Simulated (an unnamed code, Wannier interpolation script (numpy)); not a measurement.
**Rh: cost and accuracy of the Hall conductivities**

Cheaper and tighter settings are run for Rh. Which results move, and what do they cost?

Main program and level: unnamed code; PBE, plane waves, spinors with spin–orbit coupling; Wannier interpolation.

The database entry behind the starting cell differs from later determinations by our own check (an axis about 0.2 % short against later determinations), so it need not match the best structure at ambient conditions.

**1. Set-up**

It takes space group Fm-3m (No. 225, cubic). The conventional cell has a = 3.796 Å, b = 3.796 Å, c = 3.796 Å, α = 90.00°, β = 90.00°, γ = 90.00°. Nearest to Rh lie 12 Rh at 2.68 Å.

Structure file:

```cif
data_structure
_symmetry_space_group_name_H-M 'Fm-3m'
_symmetry_Int_Tables_number 225
_cell_length_a 3.7957
_cell_length_b 3.7957
_cell_length_c 3.7957
_cell_angle_alpha 90.000
_cell_angle_beta 90.000
_cell_angle_gamma 90.000
_cell_volume 54.69
loop_
_atom_site_label
_atom_site_type_symbol
_atom_site_symmetry_multiplicity
_atom_site_Wyckoff_symbol
_atom_site_fract_x
_atom_site_fract_y
_atom_site_fract_z
_atom_site_occupancy
Rh1 Rh 4 a 0.00000 0.00000 0.00000 1
```

The cell is taken from the Crystallography Open Database. 

**2. SCF on spinors, the unnamed code**

A spin Hall current needs spin–orbit coupling here, so the states are spinors from the start. The run fixes the density and the energy scale for the windows of the Wannier step. A path through the zone is solved too, as a test for the model.

The input, input.yaml:

```yaml
crystal:
  lattice:
    - [0.0, 1.89785, 1.89785]
    - [1.89785, 0.0, 1.89785]
    - [1.89785, 1.89785, 0.0]
  atoms:
    - { symbol: Rh, position: [0.0, 0.0, 0.0] }
kpoints:
  mp_grid: { grid: [8, 8, 8] }
  band_path:
    path:
      - [0.0, 0.0, 0.0]
      - [0.5, 0.0, 0.5]
      - [0.625, 0.25, 0.625]
      - [0.375, 0.375, 0.75]
      - [0.0, 0.0, 0.0]
      - [0.5, 0.5, 0.5]
    npoints: 15
scf:
  occupations: { method: fermi_dirac, width: 0.05 }
  n_extra_bands: 11
  max_iter: 120
  lower_state_search: "off"
hamiltonian:
  xc: pbe
  pseudopotentials: { kind: paw_fr, paw: { folder: soft_1 } }
magnetization:
  noncollinear: true
  spin_orbit: true
output:
  write_bands: true
  eigenvalues: true
checkpoint:
  write: ck
```

Started as:

```console
$ dft run input.yaml --threads 4 --pin off --max-ram 9216MiB --backend cpu --events-out ev --progress --plain --runs-dir out
```

Numbers of over 12 decimals in the logs are rounded to 6 here.

The program printed:

```text
scf.n_extra_bands = 11 over 17 filled bands (N_el = 17.0): the run solves 28 bands
Engine: dft, x86_64-unknown-linux-gnu
Pseudopotentials: kind: paw_fr
Pseudopotential: Rh, paw, valence charge 17, recommended cutoff 420 eV (normal), soft_1/Rh.paw
Functional definition: PBE
  parameter kappa = 0.804
  parameter beta = 0.066725
  exchange = pbe_x(kappa = kappa, mu = beta*pi^2/3)
[...]
k-point 0: bands = [... 13 lower, 19.3960, 19.6505, 19.6505, 21.6296, 21.6296, 21.6296, 21.6296, 38.3782, ... 7 higher]
  k-point 1: bands = [... 13 lower, 19.5828, 19.8306, 19.8306, 21.4953, 21.4953, 21.5648, 21.5648, 39.1920, ... 7 higher]
  k-point 2: bands = [... 13 lower, 19.6883, 20.0189, 20.0189, 21.6969, 21.6969, 21.8826, 21.8826, 37.6592, ... 7 higher]
  k-point 28: bands = [... 13 lower, 18.7804, 21.4051, 21.4051, 23.6178, 23.6178, 32.0416, 32.0416, 32.4430, ... 7 higher]
[key lines of the parts left out:]
SCF converged after 7 iterations
Magnetization: |M| = 0.0000 μB,  M = (+0.0000, +0.0000, +0.0000) μB
Free energy (F): -6404.714459 eV
Fermi energy:    22.622722 eV
```

Wall time 2.4 s (4 threads of Intel Xeon Platinum 8375C at 2.90GHz (Ice Lake), shared host); peak memory 0.4 GiB; 4.8 s of CPU time.

Numbers from this step:

```yaml
fermi_energy: 22.62 eV
```

The run, held to time reversal, converged; its Fermi energy lies at 22.62 eV on this program's zero.

**3. Overlaps and projections**

The dense sums are done on a tight-binding model made from this coarse mesh. The frozen window covers the Fermi energy, where the model has to be best; the outer window reaches high to give the trial orbitals states to project on.

Trial orbitals: Rh 5s, Rh 5p and Rh 4d (18 spinor functions). The windows are counted from the Fermi energy of the run before: outer to 43.5 eV above it, frozen to 2.0 eV.

input.yaml, the sections that differ from step 2:

```yaml
kpoints:
  mp_grid: { grid: [8, 8, 8] }
checkpoint:
  read: ck
output:
  wannier:
    kmesh: [5, 5, 5]
    projections:
      - { species: Rh, l: s, shell: 5 }
      - { species: Rh, l: p, shell: 5 }
      - { species: Rh, l: d, shell: 4 }
    seedname: w
    disentanglement: { window: [14.44, 66.14], frozen_window: [14.44, 24.62] }
# crystal, scf, hamiltonian, magnetization: as in step 2
```

The program printed:

```text
Rh: the file doesn't list 5p, so it is added from the neutral free atom; the dataset's partial waves leave at most 1.2e-3 of an orbital's norm unspanned inside its sphere
[...]
Crystal: 1 atoms, lattice volume = 13.671 Å³
Basis set: ecut = 420 eV, 283 PW (Γ)
Bands: 28, of which v1, the nominal top of the filled ones, is band 17 counted from 1 (16 counted from 0)
[...]
k-point 0: bands = [... 13 lower, 19.3960, 19.6505, 19.6505, 21.6296, 21.6296, 21.6296, 21.6296, 38.3782, ... 7 higher]
  k-point 1: bands = [... 13 lower, 19.5828, 19.8306, 19.8306, 21.4953, 21.4953, 21.5648, 21.5648, 39.1920, ... 7 higher]
  k-point 2: bands = [... 13 lower, 19.6883, 20.0189, 20.0189, 21.6969, 21.6969, 21.8826, 21.8826, 37.6592, ... 7 higher]
  k-point 28: bands = [... 13 lower, 18.7804, 21.4051, 21.4051, 23.6178, 23.6178, 32.0416, 32.0416, 32.4430, ... 7 higher]
[key lines of the parts left out:]
SCF converged after 2 iterations
Magnetization: |M| = 0.0000 μB,  M = (+0.0000, +0.0000, +0.0000) μB
Free energy (F): -6404.714459 eV
Fermi energy:    22.622725 eV
```

Wall time 3 s (4 threads); peak memory 0.49 GiB; 6.9 s of CPU time.

The run wrote the overlaps, projections and energies for the next step.

**4. Sums over the zone**

The spin Berry curvature peaks sharply where spin–orbit coupling splits states near the Fermi energy, so the sum is repeated on finer meshes, and a temperature smooths the occupation step.

A script picks the subspace from the projections, lowers the spread by a short descent, and takes spin and orbital operators from the orthonormalised projections. Pairs of states closer than 0.02 eV are damped in the spin and orbital sums (the key broadening serves the optics alone). Meshes are rounded to multiples of the Wannier mesh, and the results are averaged over the point group, which imposes its zeros and equalities. The tops of the windows are set anew from the energies on the Wannier mesh. The key l_leaves_out drops the listed p shells from the orbital operator. 

The input, berry.in:

```
seed = w
model = projections
fermi_energy = 22.62272
temperature = 300
threads = 4
electrons = 9
meshes = 45 45 45  95 95 95  145 145 145
reduce_mesh = true
outer_window = 14.44 64.74
frozen_window = 14.44 24.62
subspace_iterations = 15
spread_steps = 150
start = atomic
l_leaves_out = 2  # p shells of the metals
broadening = 0.1
bands_file = bands.tsv
path = 0 0 0  0.5 0 0.5  0.625 0.25 0.625  0.375 0.375 0.75  0 0 0  0.5 0.5 0.5
check_window = 1.5
```

Started as:

```console
$ python berry.py berry.in
```

The program printed:

```text
Wannier interpolation of Berry-phase quantities

 bands 46, functions 18, k-points 125 (5 5 5), neighbours 8
 states in the outer window: 32 to 36; frozen: 10 to 12
 subspace: Omega_I = 13.5320 A^2 after 15 iterations; least singular value of the projections 5.11e-02; spread descent 14 steps; share on the trial orbitals 0.9901
 total spread 21.9938 A^2
   n      centre (A)                     spread (A^2)
   1    0.0000    0.0000    0.0000     1.6346
   2    0.0000    0.0000    0.0000     1.6346
   3    0.0000    0.0000    0.0000     1.9621
   4    0.0000    0.0000    0.0000     1.9621
   5    0.0000    0.0000    0.0000     1.9622
   6    0.0000    0.0000    0.0000     1.9622
[...]
sums are averaged over 96 operations of the point group (48 with time reversal)
 Fermi level of the model for 9 electrons at 300 K: 22.6137 eV (-9 meV from the typed one)

 bands on the path within 1.5 eV of the Fermi level: miss against the run's own, r.m.s. 24.5 meV, largest 183 meV (674 levels)
 model ready after 4 s

 anomalous Hall conductivity at the Fermi level (S/cm)
   mesh            T = 0: yz          zx          xy    |  T: yz          zx          xy       seconds   points summed
   45   45   45          0.0         0.0         0.0  |         0.0         0.0         0.0      12.4     91125
   95   95   95          0.0         0.0         0.0  |         0.0         0.0         0.0       3.9     27500
  145  145  145          0.0         0.0         0.0  |         0.0         0.0         0.0      11.5     85000
 mesh 45 45 45: spin Hall z:xy x:yz y:zx     894.0     894.0     894.0; orbital    4254.6    4254.6    4254.6; Nernst   0.000   0.000   0.000
 mesh 95 95 95: spin Hall z:xy x:yz y:zx     883.7     883.7     883.7; orbital    4244.6    4244.6    4244.6; Nernst   0.000   0.000   0.000
 mesh 145 145 145: spin Hall z:xy x:yz y:zx     886.9     886.9     886.9; orbital    4245.5    4245.5    4245.5; Nernst   0.000   0.000   0.000
 largest part removed by the averaging on the shifted mesh 45 45 45 (noise of model and mesh): ahc 0, shc 14, ohc 29

 at the Fermi level, T = 300 K: states below 9.000, density of states 1.278 /eV a cell
[...]
plasma energies xx yy zz (eV):    9.737    9.737    9.737
[...]
spin Hall conductivity ((hbar/e) S/cm); rows current, columns field
   x         0.0        0.0        0.0
             0.0        0.0      886.9
             0.0     -886.9        0.0
   y         0.0        0.0     -886.9
             0.0        0.0        0.0
           886.9        0.0        0.0
   z         0.0      886.9        0.0
          -886.9        0.0        0.0
             0.0        0.0        0.0
 orbital (atom-centred) Hall conductivity ((hbar/e) S/cm); rows current, columns field
   x         0.0        0.0        0.0
             0.0        0.0     4245.5
             0.0    -4245.5        0.0
   y         0.0        0.0    -4245.5
             0.0        0.0        0.0
          4245.5        0.0        0.0
   z         0.0     4245.5        0.0
         -4245.5        0.0        0.0
             0.0        0.0        0.0
[...]
done after 32 s
```

Wall time 33 s (4 threads); peak memory 0.22 GiB.

The model follows the run's bands within 1.5 eV of the Fermi energy to 24 meV r.m.s. and 183 meV at worst, inside the 50 and 400 meV that were set as limits.

On the meshes from coarse to fine the spin Hall component z:xy at 300 K reads 894, 884 and 887 (hbar/e) S/cm. The last step changes it by under 1 %, so at the Fermi energy the sum has settled for this model.

T = 300 K, mesh [145, 145, 145]. Table of spin Hall conductivity, z:xy = x:yz = y:zx by shift of the Fermi energy, zero at the neutral filling:

shift of the Fermi energy (eV), spin Hall conductivity, z:xy = x:yz = y:zx ((hbar/e) S/cm) and a bar from the least value:
```
    -1.50       -197 ##
    -1.40       -163 ##
    -1.35       -153 ##
    -1.25       -157 ##
    -1.20       -187 ##
    -1.10       -308 
    -1.00       -258 #
    -0.95       -167 ##
    -0.85        -58 ####
    -0.75         20 #####
    -0.70         58 ######
    -0.60        136 #######
    -0.55        178 ########
    -0.45        265 #########
    -0.35        361 ##########
    -0.30        410 ###########
    -0.20        508 #############
    -0.10        669 ###############
    -0.05        769 #################
     0.00        887 ###################
     0.05       1023 #####################
     0.10       1172 #######################
     0.20       1460 ###########################
     0.30       1609 ##############################
     0.35       1622 ##############################
     0.45       1587 #############################
     0.55       1471 ############################
     0.60       1376 ##########################
     0.70       1085 ######################
     0.75        958 ####################
     0.85        759 #################
     0.95        578 ##############
     1.00        493 ############
     1.10        367 ###########
     1.20        314 ##########
     1.25        296 #########
     1.35        265 #########
     1.40        252 #########
     1.50        228 ########
```

**5. The state with spin–orbit coupling, the unnamed code**

The chain is run anew with the self-consistent mesh, the Wannier mesh and the top of the frozen window raised together, so their effects aren't told apart.

input.yaml, the sections that differ from step 3:

```yaml
kpoints:
  mp_grid: { grid: [9, 9, 9] }
  band_path:
    path:
      - [0.0, 0.0, 0.0]
      - [0.5, 0.0, 0.5]
      - [0.625, 0.25, 0.625]
      - [0.375, 0.375, 0.75]
      - [0.0, 0.0, 0.0]
      - [0.5, 0.5, 0.5]
    npoints: 15
output:
  write_bands: true
  eigenvalues: true
checkpoint:
  write: ck
# crystal, scf, hamiltonian, magnetization: as in step 3
```

Started as:

```console
$ dft run input.yaml --threads 4 --pin off --max-ram 9216MiB --backend cpu --events-out ev --progress --plain --runs-dir out
```

The program printed:

```text
[...]
Crystal: 1 atoms, lattice volume = 13.671 Å³
Basis set: ecut = 420 eV, 283 PW (Γ)
Bands: 28, of which v1, the nominal top of the filled ones, is band 17 counted from 1 (16 counted from 0)
Symmetry: 48 space group operations + 48 with time reversal
[...]
k-points: 35 of 729
Projection manifold: j_resolved (fully-relativistic pseudo-atomic orbitals)
[...]
k-point 0: bands = [... 13 lower, 19.3712, 19.6263, 19.6263, 21.5889, 21.5889, 21.5889, 21.5889, 38.3915, ... 7 higher]
  k-point 1: bands = [... 13 lower, 19.5255, 19.7654, 19.7654, 21.4748, 21.4748, 21.5299, 21.5299, 39.0540, ... 7 higher]
  k-point 2: bands = [... 13 lower, 19.6815, 20.0077, 20.0077, 21.5269, 21.5269, 21.7023, 21.7023, 38.4712, ... 7 higher]
  k-point 34: bands = [... 13 lower, 19.1027, 21.4684, 21.4684, 23.3773, 23.3773, 30.3060, 30.3060, 33.2804, ... 7 higher]
[key lines of the parts left out:]
SCF converged after 7 iterations
Magnetization: |M| = 0.0000 μB,  M = (+0.0000, +0.0000, +0.0000) μB
Free energy (F): -6404.739746 eV
Fermi energy:    22.526367 eV
```

The job ended after 1.3 s (4 threads; peak memory 0.41 GiB).

Read from the output:

```yaml
fermi_energy: 22.53 eV
```

The run, held to time reversal, converged; its Fermi energy lies at 22.53 eV on this program's zero.

Against the run before, the free energy moves by -25 meV an atom.

**6. The Wannier set**

The Wannier step is made anew for this run.

Trial orbitals: Rh 5s, Rh 5p and Rh 4d (18 spinor functions). The windows are counted from the Fermi energy of the run before: outer to 43.5 eV above it, frozen to 3.0 eV.

input.yaml, the sections that differ from step 5:

```yaml
kpoints:
  mp_grid: { grid: [9, 9, 9] }
checkpoint:
  read: ck
output:
  wannier:
    kmesh: [6, 6, 6]
    projections:
      - { species: Rh, l: s, shell: 5 }
      - { species: Rh, l: p, shell: 5 }
      - { species: Rh, l: d, shell: 4 }
    seedname: w
    disentanglement: { window: [14.43, 66.04], frozen_window: [14.43, 25.53] }
# crystal, scf, hamiltonian, magnetization: as in step 5
```

The program printed:

```text
[...]
Crystal: 1 atoms, lattice volume = 13.671 Å³
Basis set: ecut = 420 eV, 283 PW (Γ)
Bands: 28, of which v1, the nominal top of the filled ones, is band 17 counted from 1 (16 counted from 0)
Symmetry: 48 space group operations + 48 with time reversal
[...]
k-points: 35 of 729
Projection manifold: j_resolved (fully-relativistic pseudo-atomic orbitals)
[...]
k-point 0: bands = [... 13 lower, 19.3712, 19.6263, 19.6263, 21.5889, 21.5889, 21.5889, 21.5889, 38.3915, ... 7 higher]
  k-point 1: bands = [... 13 lower, 19.5255, 19.7654, 19.7654, 21.4748, 21.4748, 21.5299, 21.5299, 39.0540, ... 7 higher]
  k-point 2: bands = [... 13 lower, 19.6815, 20.0077, 20.0077, 21.5269, 21.5269, 21.7023, 21.7023, 38.4712, ... 7 higher]
  k-point 34: bands = [... 13 lower, 19.1027, 21.4684, 21.4684, 23.3773, 23.3773, 30.3060, 30.3060, 33.2804, ... 7 higher]
[key lines of the parts left out:]
SCF converged after 2 iterations
Magnetization: |M| = 0.0000 μB,  M = (+0.0000, +0.0000, +0.0000) μB
Free energy (F): -6404.739746 eV
Fermi energy:    22.526371 eV
```

Run time: 4.6 s. Hardware: 4 threads; peak memory 0.6 GiB; 10 s of CPU time.

The run wrote the overlaps, projections and energies for the next step.

**7. Berry-phase sums**

The script again builds its own model from the overlaps and sums it.

The input, berry.in:

```
seed = w
model = projections
fermi_energy = 22.52637
temperature = 300
threads = 4
electrons = 9
meshes = 42 42 42  96 96 96  144 144 144
reduce_mesh = true
outer_window = 14.43 64.72
frozen_window = 14.43 25.53
subspace_iterations = 15
spread_steps = 150
start = atomic
l_leaves_out = 2  # p shells of the metals
broadening = 0.05
bands_file = bands.tsv
path = 0 0 0  0.5 0 0.5  0.625 0.25 0.625  0.375 0.375 0.75  0 0 0  0.5 0.5 0.5
check_window = 1.5
```

Started as:

```console
$ python berry.py berry.in
```

The program printed:

```text
Wannier interpolation of Berry-phase quantities

 bands 46, functions 18, k-points 216 (6 6 6), neighbours 8
 states in the outer window: 32 to 36; frozen: 10 to 12
 subspace: Omega_I = 14.0501 A^2 after 15 iterations; least singular value of the projections 4.52e-02; spread descent 15 steps; share on the trial orbitals 0.9904
 total spread 22.7039 A^2
   n      centre (A)                     spread (A^2)
   1    0.0000    0.0000    0.0000     1.6550
   2    0.0000    0.0000    0.0000     1.6550
   3    0.0000    0.0000    0.0000     2.0562
   4    0.0000    0.0000    0.0000     2.0562
   5    0.0000    0.0000    0.0000     2.0563
   6    0.0000    0.0000    0.0000     2.0563
[...]
sums are averaged over 96 operations of the point group (48 with time reversal)
 Fermi level of the model for 9 electrons at 300 K: 22.5847 eV (+58 meV from the typed one)

 bands on the path within 1.5 eV of the Fermi level: miss against the run's own, r.m.s. 24.0 meV, largest 267 meV (674 levels)
 model ready after 7 s

 anomalous Hall conductivity at the Fermi level (S/cm)
   mesh            T = 0: yz          zx          xy    |  T: yz          zx          xy       seconds   points summed
   42   42   42          0.0         0.0         0.0  |         0.0         0.0         0.0      10.4     74088
   96   96   96          0.0         0.0         0.0  |         0.0         0.0         0.0       4.6     31320
  144  144  144          0.0         0.0         0.0  |         0.0         0.0         0.0      12.4     89208
 mesh 42 42 42: spin Hall z:xy x:yz y:zx     998.4     998.4     998.4; orbital    4084.1    4084.1    4084.1; Nernst   0.000   0.000   0.000
 mesh 96 96 96: spin Hall z:xy x:yz y:zx    1006.8    1006.8    1006.8; orbital    4083.8    4083.8    4083.8; Nernst   0.000   0.000   0.000
 mesh 144 144 144: spin Hall z:xy x:yz y:zx    1007.8    1007.8    1007.8; orbital    4087.3    4087.3    4087.3; Nernst   0.000   0.000   0.000
 largest part removed by the averaging on the shifted mesh 42 42 42 (noise of model and mesh): ahc 0, shc 12, ohc 25

 at the Fermi level, T = 300 K: states below 9.000, density of states 1.271 /eV a cell
[...]
plasma energies xx yy zz (eV):    9.822    9.822    9.822
[...]
spin Hall conductivity ((hbar/e) S/cm); rows current, columns field
   x         0.0        0.0        0.0
             0.0        0.0     1007.8
             0.0    -1007.8        0.0
   y         0.0        0.0    -1007.8
             0.0        0.0        0.0
          1007.8        0.0        0.0
   z         0.0     1007.8        0.0
         -1007.8        0.0        0.0
             0.0        0.0        0.0
 orbital (atom-centred) Hall conductivity ((hbar/e) S/cm); rows current, columns field
   x         0.0        0.0        0.0
             0.0        0.0     4087.3
             0.0    -4087.3        0.0
   y         0.0        0.0    -4087.3
             0.0        0.0        0.0
          4087.3        0.0        0.0
   z         0.0     4087.3        0.0
         -4087.3        0.0        0.0
             0.0        0.0        0.0
[...]
done after 34 s
```

It took 34 s on 4 threads; peak memory 0.33 GiB; 2 min of CPU time.

Counting electrons on the dense mesh moves the Fermi energy by +58 meV from the typed one; the mesh and smearing of the self-consistent run and the miss of the model all enter. All sums of the script use the moved value.

The model follows the run's bands within 1.5 eV of the Fermi energy to 24 meV r.m.s. and 267 meV at worst, inside the 50 and 400 meV that were set as limits.

On the meshes from coarse to fine the spin Hall component z:xy at 300 K reads 998, 1007 and 1008 (hbar/e) S/cm. The last step changes it by under 1 %, so at the Fermi energy the sum has settled for this model.

[end of part 1 of 2]

[Logs and program files are shortened in this print: banners, set-up blocks, solver, clock and traceback lines can be left out without a mark of their own.]

[Logs are printed without paths, hosts, clocks, repeated set-up lines and the standing remarks that a program may print on its own settings, such as how far it seeks lower states.]

[Hosts, paths, dates, database ids (printed as entryN), source tags and the programs' standing remarks are cut or masked in the printed files.]

[Where a cell is said to come from a database of computed structures, the database is the Materials Project.]

[Lattice constants of own cells that a recipe calls measured were typed without a cited source.]
